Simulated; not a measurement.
Consider EuZn2Sb2, space group P-3m1.

```xyz
5
Lattice="4.5109 0.0000 0.0000 -2.2554 3.9065 0.0000 0.0000 0.0000 7.5225" Properties=species:S:1:pos:R:3 pbc="T T T"
Eu    0.0000    0.0000    0.0000
Zn    2.2554    1.3022    2.7194
Zn    0.0000    2.6043    4.8031
Sb    2.2554    1.3022    5.5108
Sb    0.0000    2.6043    2.0117
```

Computed with an electronic-structure code: LDA with U = 6 eV on Eu f; plane-wave spin-polarised DFT, collinear, default PAW files, self-consistent single point. Settings: cutoff 420 eV, 10×10×6 k-mesh, Fermi-Dirac occupations, smearing width 0.05 eV, search for lower states off, initial order ferro +, supercell matrix ([1, 0, 0], [0, 1, 0], [0, 0, 1]), starting moments 7 0 0 0 0 μB. The run is spin-polarised. Functional: LDA with U = 6 eV on Eu f. The cell is a computed entry of a database, at its computed volume; whether it is the phase that this substance takes at low temperature was not checked, so the results belong to this structure alone. The program's own search for lower states was off in the run that this rests on. The 4f shell is half filled, so it carries no orbital moment to first order.

Predict the site moment.

By Hund's rule a half-filled 4f shell holds seven parallel spins, so Eu carries about 7 μB. The site moments add up to 6.87 μB, near the cell's 7.00 μB; the rest lies between the atoms. Symmetry leaves 3 kinds of site among the 5 atoms, and equivalent atoms carry values of equal size. Of the site moment by atom, the largest in size is 6.93 μB, on Eu1.

Site moment by atom:

| atom | site moment (μB) |
| --- | --- |
| Eu1 | 6.93 |
| Zn2 | -0.01 |
| Zn3 | -0.01 |
| Sb4 | -0.02 |
| Sb5 | -0.02 |

The run (SCF, LDA+U, spin-polarised, EuZn2Sb2, 5 atoms, k-mesh 10×10×6, cutoff 420 eV) took 58 s on 4 threads of Arm Neoverse N1, shared host.

[Logs and program files are shortened in this print: banners, set-up blocks, solver, clock and traceback lines can be left out without a mark of their own.]

[Logs are printed without paths, hosts, clocks, repeated set-up lines and the standing remarks that a program may print on its own settings, such as how far it seeks lower states.]

[Hosts, paths, dates, database ids (printed as entryN), source tags and the programs' standing remarks are cut or masked in the printed files.]

[Where a cell is said to come from a database of computed structures, the database is the Materials Project.]
